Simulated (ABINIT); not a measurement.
**AgBr (Bromargyrite): G0W0 with ABINIT, start to end**

Aim: the G0W0 gap of AgBr (Bromargyrite) on PBE, step by step.

Main program and level: ABINIT 10.8.3; PBE and many-body steps on it, plane waves.

## Step 1: The starting structure

The structure is cubic, space group Fm-3m (No. 225). The conventional cell has a = 5.774 Å, b = 5.774 Å, c = 5.774 Å, α = 90.00°, β = 90.00°, γ = 90.00°. Ag has 6 Br at 2.89 Å nearest. Br has 6 Ag at 2.89 Å nearest. Farther neighbours and most contacts between anions are not listed.

The cell and positions come from the Crystallography Open Database and are kept as given unless a step says otherwise.

## Step 2: Ground state

This step: ABINIT 10.8.3; DFT, PBE, plane waves, norm-conserving pseudopotentials.

The ground-state density comes first.

File run.abi:

```
acell 3*1.0 Angstrom
rprim 
  0.000000000000 2.887250000000 2.887250000000
  2.887250000000 0.000000000000 2.887250000000
  2.887250000000 2.887250000000 0.000000000000
ntypat 2
znucl 47 35
natom 2
typat 1 2
xred 
  0.000000000000 0.000000000000 0.000000000000
  0.500000000000 0.500000000000 0.500000000000
pp_dirpath "pseudos"
pseudos "Ag.upf, Br.upf"
ecut 37
ngkpt 6 6 6
nshiftk 1
shiftk 0 0 0
kptopt 1
chksymbreak 0
nband 18
occopt 1
tolvrs 1e-10
nstep 60
prtwf 0
optforces 0
optstress 0
indata_prefix "in"
outdata_prefix "out"
tmpdata_prefix "tmp"
```

Command:

```
$ OMP_NUM_THREADS=1 mpirun -n 8 abinit run.abi > log
```

Numbers of over 12 decimals in the logs are rounded to 6 here.

Output:

```text
.Version 10.8.3 of ABINIT. v10.8.2 released Aug 2026.

 Symmetries : space group Fm -3 m (#225); Bravais cF (face-center cubic)
================================================================================
 Values of the parameters that define the memory need of the present run
     intxc =       0    ionmov =       0      iscf =       7    lmnmax =       6
     lnmax =       6     mgfft =      45  mpssoang =       3    mqgrid =    3001
     natom =       2  nloc_mem =       1    nspden =       1   nspinor =       1
    nsppol =       1      nsym =      48    n1xccc =    2501    ntypat =       2
    occopt =       1   xclevel =       2
-    mband =          18        mffmem =           1         mkmem =           2
       mpw =        3515          nfft =       91125          nkpt =          16
================================================================================
  Rough estimation (10% accuracy) of disk space for files :
================================================================================

--------------------------------------------------------------------------------
------------- Echo of variables that govern the present computation ------------
--------------------------------------------------------------------------------
 -outvars: echo values of preprocessed input variables --------
            acell      1.8897261259E+00  1.8897261259E+00  1.8897261259E+00 Bohr

      chksymbreak           0
             ecut      3.70000000E+01 Hartree
-          fftalg         312

              ixc     -101130
              kpt      0.00000000E+00  0.00000000E+00  0.00000000E+00
                       1.66666667E-01  0.00000000E+00  0.00000000E+00
                       3.33333333E-01  0.00000000E+00  0.00000000E+00
                       5.00000000E-01  0.00000000E+00  0.00000000E+00
                       1.66666667E-01  1.66666667E-01  0.00000000E+00
                       3.33333333E-01  1.66666667E-01  0.00000000E+00
                       5.00000000E-01  1.66666667E-01  0.00000000E+00
                      -3.33333333E-01  1.66666667E-01  0.00000000E+00
                      -1.66666667E-01  1.66666667E-01  0.00000000E+00
   [... 5 further rows ...]
                      -3.33333333E-01  3.33333333E-01  1.66666667E-01
                      -3.33333333E-01  5.00000000E-01  1.66666667E-01
         kptrlatt        6    0    0      0    6    0      0    0    6
          kptrlen      4.62966435E+01
P           mkmem           2
            natom           2
            nband          18
            ngfft          45      45      45
             nkpt          16
            nstep          60
             nsym          48
           ntypat           2
              occ      2.000000  2.000000  2.000000  2.000000  2.000000  2.000000
                       2.000000  2.000000  2.000000  2.000000  2.000000  2.000000
                       2.000000  0.000000  0.000000  0.000000  0.000000  0.000000
        optforces           0
        optstress           0
            prtwf           0
            rprim      0.0000000000E+00  2.8872500000E+00  2.8872500000E+00
[...]
spgroup         225

           tolvrs      1.00000000E-10

             xred      0.0000000000E+00  0.0000000000E+00  0.0000000000E+00
[...]
znucl       47.00000   35.00000

================================================================================

 chkinp: Checking input parameters for consistency.

================================================================================
== DATASET  1 ==================================================================
-   mpi_nproc: 8, omp_nthreads: 1 (-1 if OMP is not activated)

--- !DatasetInfo
iteration_state: {dtset: 1, }
dimensions: {natom: 2, nkpt: 16, mband: 18, nsppol: 1, nspinor: 1, nspden: 1, mpw: 3515, }
cutoff_energies: {ecut:  37.0, pawecutdg:  -1.0, }
electrons: {nelect:   2.60000000E+01, charge:   0.00000000E+00, occopt:   1.00000000E+00, tsmear:   1.00000000E-02, }

 Real(R)+Recip(G) space primitive vectors, cartesian coordinates (Bohr,Bohr^-1):
 R(1)=  0.0000000  5.4561118  5.4561118  G(1)= -0.0916404  0.0916404  0.0916404
 R(2)=  5.4561118  0.0000000  5.4561118  G(2)=  0.0916404 -0.0916404  0.0916404
 R(3)=  5.4561118  5.4561118  0.0000000  G(3)=  0.0916404  0.0916404 -0.0916404
 Unit cell volume ucvol=  3.2484768E+02 bohr^3
 Angles (23,13,12)=  6.00000000E+01  6.00000000E+01  6.00000000E+01 degrees

 getcut: wavevector=  0.0000  0.0000  0.0000  ngfft=  45  45  45
         ecut(hartree)=     37.000   => boxcut(ratio)=   2.08252

--- Pseudopotential description ------------------------------------------------
- Ag Generated using ONCVPSP code by D. R. Hamann
- 47.00000  19.00000  171031                  znucl, zion, pspdat
12 -101130 2 -1 1538                          pspcod,pspxc,lmax,lloc,mmax
     nproj     2     2     2
  pspatm : epsatm=   27.55768671
         --- l  ekb(1:nproj) -->
[...]
pspatm: atomic psp has been read  and splines computed

- Br Generated using ONCVPSP code by D. R. Hamann
- 35.00000   7.00000  171031                  znucl, zion, pspdat
12 -101130 2 -1 1098                          pspcod,pspxc,lmax,lloc,mmax
     nproj     2     2     2
  pspatm : epsatm=   11.64859065
         --- l  ekb(1:nproj) -->
[...]
2    2.589748    0.385882
 pspatm: atomic psp has been read  and splines computed

   1.01936321E+03                                ecore*ucvol(ha*bohr**3)
--------------------------------------------------------------------------------

_setup2: Arith. and geom. avg. npw (full set) are    3492.727    3492.710

================================================================================

--- !BeginCycle
iteration_state: {dtset: 1, }
solver: {iscf: 7, nstep: 60, nline: 4, wfoptalg: 0, }
tolerances: {tolvrs: 1.00E-10, }

     iter   Etot(hartree)      deltaE(h)  residm     vres2
 ETOT  1  -170.55367081920    -1.706E+02 2.277E-01 8.928E+01
 ETOT  2  -170.77179972359    -2.181E-01 5.234E-02 2.577E+01
 ETOT  3  -170.77456752245    -2.768E-03 9.878E-03 8.805E-01
 ETOT  4  -170.77474853044    -1.810E-04 2.697E-04 1.035E-01
 ETOT  5  -170.77475412196    -5.592E-06 2.135E-04 3.543E-03
 ETOT  6  -170.77475429011    -1.681E-07 1.401E-04 5.676E-04
 ETOT  7  -170.77475433908    -4.897E-08 1.123E-04 8.952E-07
 ETOT  8  -170.77475433915    -7.617E-11 6.452E-05 1.690E-08
 ETOT  9  -170.77475433914     1.262E-11 5.126E-05 9.343E-11

 At SCF step    9       vres2   =  9.34E-11 < tolvrs=  1.00E-10 =>converged.

--- !ResultsGS
iteration_state: {dtset: 1, }
comment   : Summary of ground state results
lattice_vectors:
- [  0.0000000,   5.4561118,   5.4561118, ]
- [  5.4561118,   0.0000000,   5.4561118, ]
- [  5.4561118,   5.4561118,   0.0000000, ]
lattice_lengths: [   7.71611,    7.71611,    7.71611, ]
lattice_angles: [ 60.000,  60.000,  60.000, ] # degrees, (23, 13, 12)
lattice_volume:   3.2484768E+02
convergence: {deltae:  1.262E-11, res2:  9.343E-11, residm:  5.126E-05, diffor:  0.000E+00, }
etotal    :  -1.70774754E+02
entropy   :   0.00000000E+00
fermie    :   1.71325998E-01
cartesian_stress_tensor: null
pressure_GPa: null
xred      :
- [  0.0000E+00,   0.0000E+00,   0.0000E+00, Ag]
- [  5.0000E-01,   5.0000E-01,   5.0000E-01, Br]
cartesian_forces: null
force_length_stats: {min: null, max: null, mean: null, }

 Integrated electronic density in atomic spheres:
 ------------------------------------------------
 Atom  Sphere_radius  Integrated_density
    1        2.00000         16.40320830
    2        2.00000          4.19234767
================================================================================

 ----iterations are completed or convergence reached----

 Mean square residual over all n,k,spin=   17.826E-08; max=  51.263E-06
 reduced coordinates (array xred) for    2 atoms
       0.000000000000      0.000000000000      0.000000000000
       0.500000000000      0.500000000000      0.500000000000
 rms dE/dt=  0.0000E+00; max dE/dt=  0.0000E+00; dE/dt below (all hartree)
    1       0.000000000000      0.000000000000      0.000000000000
    2       0.000000000000      0.000000000000      0.000000000000

 cartesian coordinates (angstrom) at end:
    1      0.000000     0.000000     0.000000
    2      2.887250     2.887250     2.887250
 length scales=  1.889726125908  1.889726125908  1.889726125908 bohr
              =  1.000000000000  1.000000000000  1.000000000000 angstroms
 prteigrs : about to open file out_EIG
 Fermi (or HOMO) energy (hartree) =   0.17133   Average Vxc (hartree)=  -0.36970
 Eigenvalues (hartree) for nkpt=  16  k points:
 kpt#   1, nband= 18, wtk=  0.00463, kpt=  0.0000  0.0000  0.0000 (reduced coord)
  -3.13926   -1.79869   -1.79869   -1.79869   -0.37877    0.07132    0.07132    0.07132
   0.07133    0.07133    0.10269    0.10269    0.10269    0.19618    0.53633    0.53633
   0.53633    0.58355
 prteigrs : prtvol=0 or 1, do not print more k-points.

--- !EnergyTerms
iteration_state     : {dtset: 1, }
comment             : Components of total free energy in Hartree
kinetic             :  5.76890731150913E+01
hartree             :  5.25853306808621E+01
xc                  : -2.83645811271827E+01
Ewald energy        : -9.94143125350049E+01
psp_core            :  3.13797289705744E+00
local_psp           : -1.56571385305270E+02
non_local_psp       :  1.63147935305957E-01
total_energy        : -1.70774754339141E+02
total_energy_eV     : -4.64701780138489E+03
band_energy         : -1.66197525756750E+01

== END DATASET(S) ==============================================================
================================================================================

 -outvars: echo values of variables after computation  --------
           etotal     -1.7077475434E+02
            nband          18
             nkpt          16
          spgroup         225
 [... the other variables as echoed above ...]

 Calculation completed.
```

It took 6.2 s on 8 MPI ranks of Arm Neoverse V2, shared host; peak memory 0.61 GiB.

Numbers from this step:

| Quantity | Value |
| --- | --- |
| total energy | -4647.0178 eV |
| gap | 0.6762 eV |
| k of the valence top | 0.5, 0, 0 |
| k of the conduction bottom | 0, 0, 0 |
| least direct gap | 2.544 eV |

The gap is indirect, with the least direct gap 1.87 eV higher.

## Step 3: Bands along the symmetry lines

Levels along a band path, at the cheap level, show where the edges lie and whether the meshes to come will hold them.

File run.abi:

```
acell 3*1.0 Angstrom
rprim 
  0.000000000000 2.887250000000 2.887250000000
  2.887250000000 0.000000000000 2.887250000000
  2.887250000000 2.887250000000 0.000000000000
ntypat 2
znucl 47 35
natom 2
typat 1 2
xred 
  0.000000000000 0.000000000000 0.000000000000
  0.500000000000 0.500000000000 0.500000000000
pp_dirpath "pseudos"
pseudos "Ag.upf, Br.upf"
ecut 37
iscf -2
irdden 1
kptopt 0
nkpt 50
kpt 
  0.00000000 0.00000000 0.00000000
  0.06250000 0.00000000 0.06250000
  0.12500000 0.00000000 0.12500000
  0.18750000 0.00000000 0.18750000
  0.25000000 0.00000000 0.25000000
  0.31250000 0.00000000 0.31250000
  0.37500000 0.00000000 0.37500000
  0.43750000 0.00000000 0.43750000
  0.50000000 0.00000000 0.50000000
  0.51562500 0.03125000 0.51562500
  0.53125000 0.06250000 0.53125000
  0.54687500 0.09375000 0.54687500
  0.56250000 0.12500000 0.56250000
  0.57812500 0.15625000 0.57812500
  0.59375000 0.18750000 0.59375000
  0.60937500 0.21875000 0.60937500
  0.62500000 0.25000000 0.62500000
  0.37500000 0.37500000 0.75000000
  0.32812500 0.32812500 0.65625000
  0.28125000 0.28125000 0.56250000
  0.23437500 0.23437500 0.46875000
  0.18750000 0.18750000 0.37500000
  0.14062500 0.14062500 0.28125000
  0.09375000 0.09375000 0.18750000
  0.04687500 0.04687500 0.09375000
  0.00000000 0.00000000 0.00000000
  0.06250000 0.06250000 0.06250000
  0.12500000 0.12500000 0.12500000
  0.18750000 0.18750000 0.18750000
  0.25000000 0.25000000 0.25000000
  0.31250000 0.31250000 0.31250000
  0.37500000 0.37500000 0.37500000
  0.43750000 0.43750000 0.43750000
  0.50000000 0.50000000 0.50000000
  0.50000000 0.46875000 0.53125000
  0.50000000 0.43750000 0.56250000
  0.50000000 0.40625000 0.59375000
  0.50000000 0.37500000 0.62500000
  0.50000000 0.34375000 0.65625000
  0.50000000 0.31250000 0.68750000
  0.50000000 0.28125000 0.71875000
  0.50000000 0.25000000 0.75000000
  0.50000000 0.21875000 0.71875000
  0.50000000 0.18750000 0.68750000
  0.50000000 0.15625000 0.65625000
  0.50000000 0.12500000 0.62500000
  0.50000000 0.09375000 0.59375000
  0.50000000 0.06250000 0.56250000
  0.50000000 0.03125000 0.53125000
  0.50000000 0.00000000 0.50000000
istwfk *1
nband 20
nbdbuf 2
tolwfr 1e-08
nstep 40
prtwf 0
prtvol 0
indata_prefix "in"
outdata_prefix "out"
tmpdata_prefix "tmp"
```

Output:

```text
.Version 10.8.3 of ABINIT. v10.8.2 released Aug 2026.

 Symmetries : space group Fm -3 m (#225); Bravais cF (face-center cubic)
[... echo of the input left out ...]
== DATASET  1 ==================================================================
-   mpi_nproc: 8, omp_nthreads: 1 (-1 if OMP is not activated)

--- !DatasetInfo
iteration_state: {dtset: 1, }
dimensions: {natom: 2, nkpt: 50, mband: 20, nsppol: 1, nspinor: 1, nspden: 1, mpw: 3523, }
cutoff_energies: {ecut:  37.0, pawecutdg:  -1.0, }
electrons: {nelect:   2.60000000E+01, charge:   0.00000000E+00, occopt:   1.00000000E+00, tsmear:   1.00000000E-02, }

 Real(R)+Recip(G) space primitive vectors, cartesian coordinates (Bohr,Bohr^-1):
 R(1)=  0.0000000  5.4561118  5.4561118  G(1)= -0.0916404  0.0916404  0.0916404
 R(2)=  5.4561118  0.0000000  5.4561118  G(2)=  0.0916404 -0.0916404  0.0916404
 R(3)=  5.4561118  5.4561118  0.0000000  G(3)=  0.0916404  0.0916404 -0.0916404
 Unit cell volume ucvol=  3.2484768E+02 bohr^3
 Angles (23,13,12)=  6.00000000E+01  6.00000000E+01  6.00000000E+01 degrees

 getcut: wavevector=  0.0000  0.0000  0.0000  ngfft=  45  45  45
         ecut(hartree)=     37.000   => boxcut(ratio)=   2.08252

--- Pseudopotential description ------------------------------------------------
- Ag Generated using ONCVPSP code by D. R. Hamann
- 47.00000  19.00000  171031                  znucl, zion, pspdat
12 -101130 2 -1 1538                          pspcod,pspxc,lmax,lloc,mmax
     nproj     2     2     2
  pspatm : epsatm=   27.55768671
         --- l  ekb(1:nproj) -->
             0    9.557566   -0.414742
             1    3.443234   -0.133519
             2   -1.597169   -0.391124
 pspatm: atomic psp has been read  and splines computed

- Br Generated using ONCVPSP code by D. R. Hamann
- 35.00000   7.00000  171031                  znucl, zion, pspdat
12 -101130 2 -1 1098                          pspcod,pspxc,lmax,lloc,mmax
     nproj     2     2     2
  pspatm : epsatm=   11.64859065
         --- l  ekb(1:nproj) -->
[...]
pspatm: atomic psp has been read  and splines computed

--------------------------------------------------------------------------------

================================================================================
 prteigrs : about to open file out_EIG
 Non-SCF case, kpt    1 (  0.00000  0.00000  0.00000), residuals and eigenvalues=
  2.55E-09  1.16E-09  1.69E-09  6.89E-09  1.71E-09  2.91E-09  9.78E-09  9.93E-09
  5.41E-09  7.74E-09  4.62E-09  8.12E-09  6.66E-09  7.12E-10  4.94E-09  7.58E-09
  2.75E-09  7.04E-09  8.50E-09  2.22E-09
 -3.1393E+00 -1.7987E+00 -1.7987E+00 -1.7987E+00 -3.7877E-01  7.1318E-02
  7.1318E-02  7.1318E-02  7.1331E-02  7.1331E-02  1.0269E-01  1.0269E-01
  1.0269E-01  1.9618E-01  5.3632E-01  5.3632E-01  5.3632E-01  5.8355E-01
  6.0253E-01  6.0253E-01
 Non-SCF case, kpt    2 (  0.06250  0.00000  0.06250), residuals and eigenvalues=
[...]
6.0453E-01  6.1555E-01
 Non-SCF case, kpt    3 (  0.12500  0.00000  0.12500), residuals and eigenvalues=
[...]
7.86E-09  6.35E-09  4.00E-06  4.30E-05
[...]
6.4412E-01  6.4481E-01
[...]
Non-SCF case, kpt   49 (  0.50000  0.03125  0.53125), residuals and eigenvalues=
[...]
7.1649E-01  7.2088E-01
 Non-SCF case, kpt   50 (  0.50000  0.00000  0.50000), residuals and eigenvalues=
[...]
6.1753E-02  7.0441E-02  7.0441E-02  7.6982E-02  8.5740E-02  8.5740E-02
  8.9025E-02  2.3161E-01  4.3198E-01  5.0194E-01  5.7441E-01  5.7441E-01
  7.1947E-01  7.1977E-01

--- !ResultsGS
iteration_state: {dtset: 1, }
comment   : Summary of ground state results
lattice_vectors:
- [  0.0000000,   5.4561118,   5.4561118, ]
- [  5.4561118,   0.0000000,   5.4561118, ]
- [  5.4561118,   5.4561118,   0.0000000, ]
lattice_lengths: [   7.71611,    7.71611,    7.71611, ]
lattice_angles: [ 60.000,  60.000,  60.000, ] # degrees, (23, 13, 12)
lattice_volume:   3.2484768E+02
convergence: {deltae:  0.000E+00, res2:  0.000E+00, residm:  9.983E-09, diffor:  0.000E+00, }
etotal    :  -1.70774754E+02
entropy   :   0.00000000E+00
fermie    :   1.71325998E-01
cartesian_stress_tensor: null
pressure_GPa: null
xred      :
- [  0.0000E+00,   0.0000E+00,   0.0000E+00, Ag]
- [  5.0000E-01,   5.0000E-01,   5.0000E-01, Br]
cartesian_forces: null
force_length_stats: {min: null, max: null, mean: null, }

 Integrated electronic density in atomic spheres:
 ------------------------------------------------
 Atom  Sphere_radius  Integrated_density
[...]
================================================================================

 ----iterations are completed or convergence reached----

 Mean square residual over all n,k,spin=   45.901E-10; max=  99.828E-10
 reduced coordinates (array xred) for    2 atoms
       0.000000000000      0.000000000000      0.000000000000
       0.500000000000      0.500000000000      0.500000000000

 cartesian coordinates (angstrom) at end:
[...]
length scales=  1.889726125908  1.889726125908  1.889726125908 bohr
              =  1.000000000000  1.000000000000  1.000000000000 angstroms
 prteigrs : about to open file out_EIG
 Eigenvalues (hartree) for nkpt=  50  k points:
 kpt#   1, nband= 20, wtk=  1.00000, kpt=  0.0000  0.0000  0.0000 (reduced coord)
[...]
kpt#   2, nband= 20, wtk=  1.00000, kpt=  0.0625  0.0000  0.0625 (reduced coord)
[...]
kpt#   3, nband= 20, wtk=  1.00000, kpt=  0.1250  0.0000  0.1250 (reduced coord)
[...]
kpt#  49, nband= 20, wtk=  1.00000, kpt=  0.5000  0.0313  0.5313 (reduced coord)
[...]
0.56817    0.57582    0.71649    0.72088
 kpt#  50, nband= 20, wtk=  1.00000, kpt=  0.5000  0.0000  0.5000 (reduced coord)
  -3.13926   -1.79875   -1.79872   -1.79872   -0.36207    0.01888    0.06175    0.07044
   0.07044    0.07698    0.08574    0.08574    0.08902    0.23161    0.43198    0.50194
   0.57441    0.57441    0.71947    0.71977

== END DATASET(S) ==============================================================
================================================================================

 -outvars: echo values of variables after computation  --------
            nband          20
             nkpt          50
          spgroup         225
 [... the other variables as echoed above ...]

 Calculation completed.
```

Elapsed: 8.9 s, on 8 MPI ranks; peak memory 0.54 GiB.

Numbers from this step:

- gap: 0.6762 eV
- k of the valence top: 0.5, 0.5, 0.5
- k of the conduction bottom: 0, 0, 0
- least direct gap: 2.544 eV

The gap is 0.676 eV, as in the run before at this level.

Electronic bands along the path, in eV, zero at the top of the highest filled band:

| point | band 10 | band 11 | band 12 | band 13 | band 14 | band 15 | band 16 | band 17 |
| --- | --- | --- | --- | --- | --- | --- | --- | --- |
| Γ | -2.72 | -1.87 | -1.87 | -1.87 | 0.68 | 9.93 | 9.93 | 9.93 |
| halfway | -2.64 | -1.81 | -1.81 | -1.60 | 3.25 | 6.69 | 7.86 | 9.48 |
| X | -2.57 | -2.33 | -2.33 | -2.24 | 1.64 | 7.09 | 9.00 | 10.97 |
| halfway | -2.34 | -2.28 | -2.08 | -1.93 | 2.05 | 7.09 | 8.75 | 10.34 |
| U | -2.38 | -2.16 | -1.97 | -1.17 | 2.98 | 6.84 | 8.21 | 9.15 |
| jump to K | -2.38 | -2.16 | -1.97 | -1.17 | 2.98 | 6.84 | 8.21 | 9.15 |
| halfway | -2.49 | -2.00 | -1.74 | -0.20 | 3.75 | 6.49 | 7.50 | 7.83 |
| Γ | -2.72 | -1.87 | -1.87 | -1.87 | 0.68 | 9.93 | 9.93 | 9.93 |
| halfway | -2.58 | -2.25 | -0.74 | -0.74 | 2.86 | 7.17 | 8.25 | 8.25 |
| L | -2.43 | -2.10 | 0.00 | 0.00 | 3.79 | 6.49 | 6.81 | 6.81 |
| halfway | -2.42 | -2.14 | -1.17 | -0.59 | 4.48 | 5.27 | 7.84 | 7.90 |
| W | -2.32 | -2.23 | -2.23 | -1.48 | 3.76 | 7.15 | 7.68 | 7.68 |
| halfway | -2.33 | -2.33 | -2.27 | -1.72 | 2.47 | 7.18 | 8.53 | 9.07 |
| X | -2.57 | -2.33 | -2.33 | -2.24 | 1.64 | 7.09 | 9.00 | 10.97 |

[end of part 1 of 2]

[Paths, hosts, dates, memory and timing lines, banners, echoed tables and standing remarks are left out of the program output.]

[Logs are printed without paths, hosts, clocks, repeated set-up lines and the standing remarks that a program may print on its own settings, such as how far it seeks lower states.]

[Runs of the session that timed out or met a known fault of the program may be left out.]

[Hosts, paths, dates, database ids (printed as entryN), source tags and the programs' standing remarks are cut or masked in the printed files.]

[G0W0 gaps are taken among the corrected bands and points alone; a level outside them can change the order at an edge.]

[Where the unnamed code stands beside ABINIT at settings called matched, ABINIT's density can come from a denser mesh and the files from another edition; pairs whose starting gaps differed by over 0.03 eV were left out, so agreement reads better than it is.]
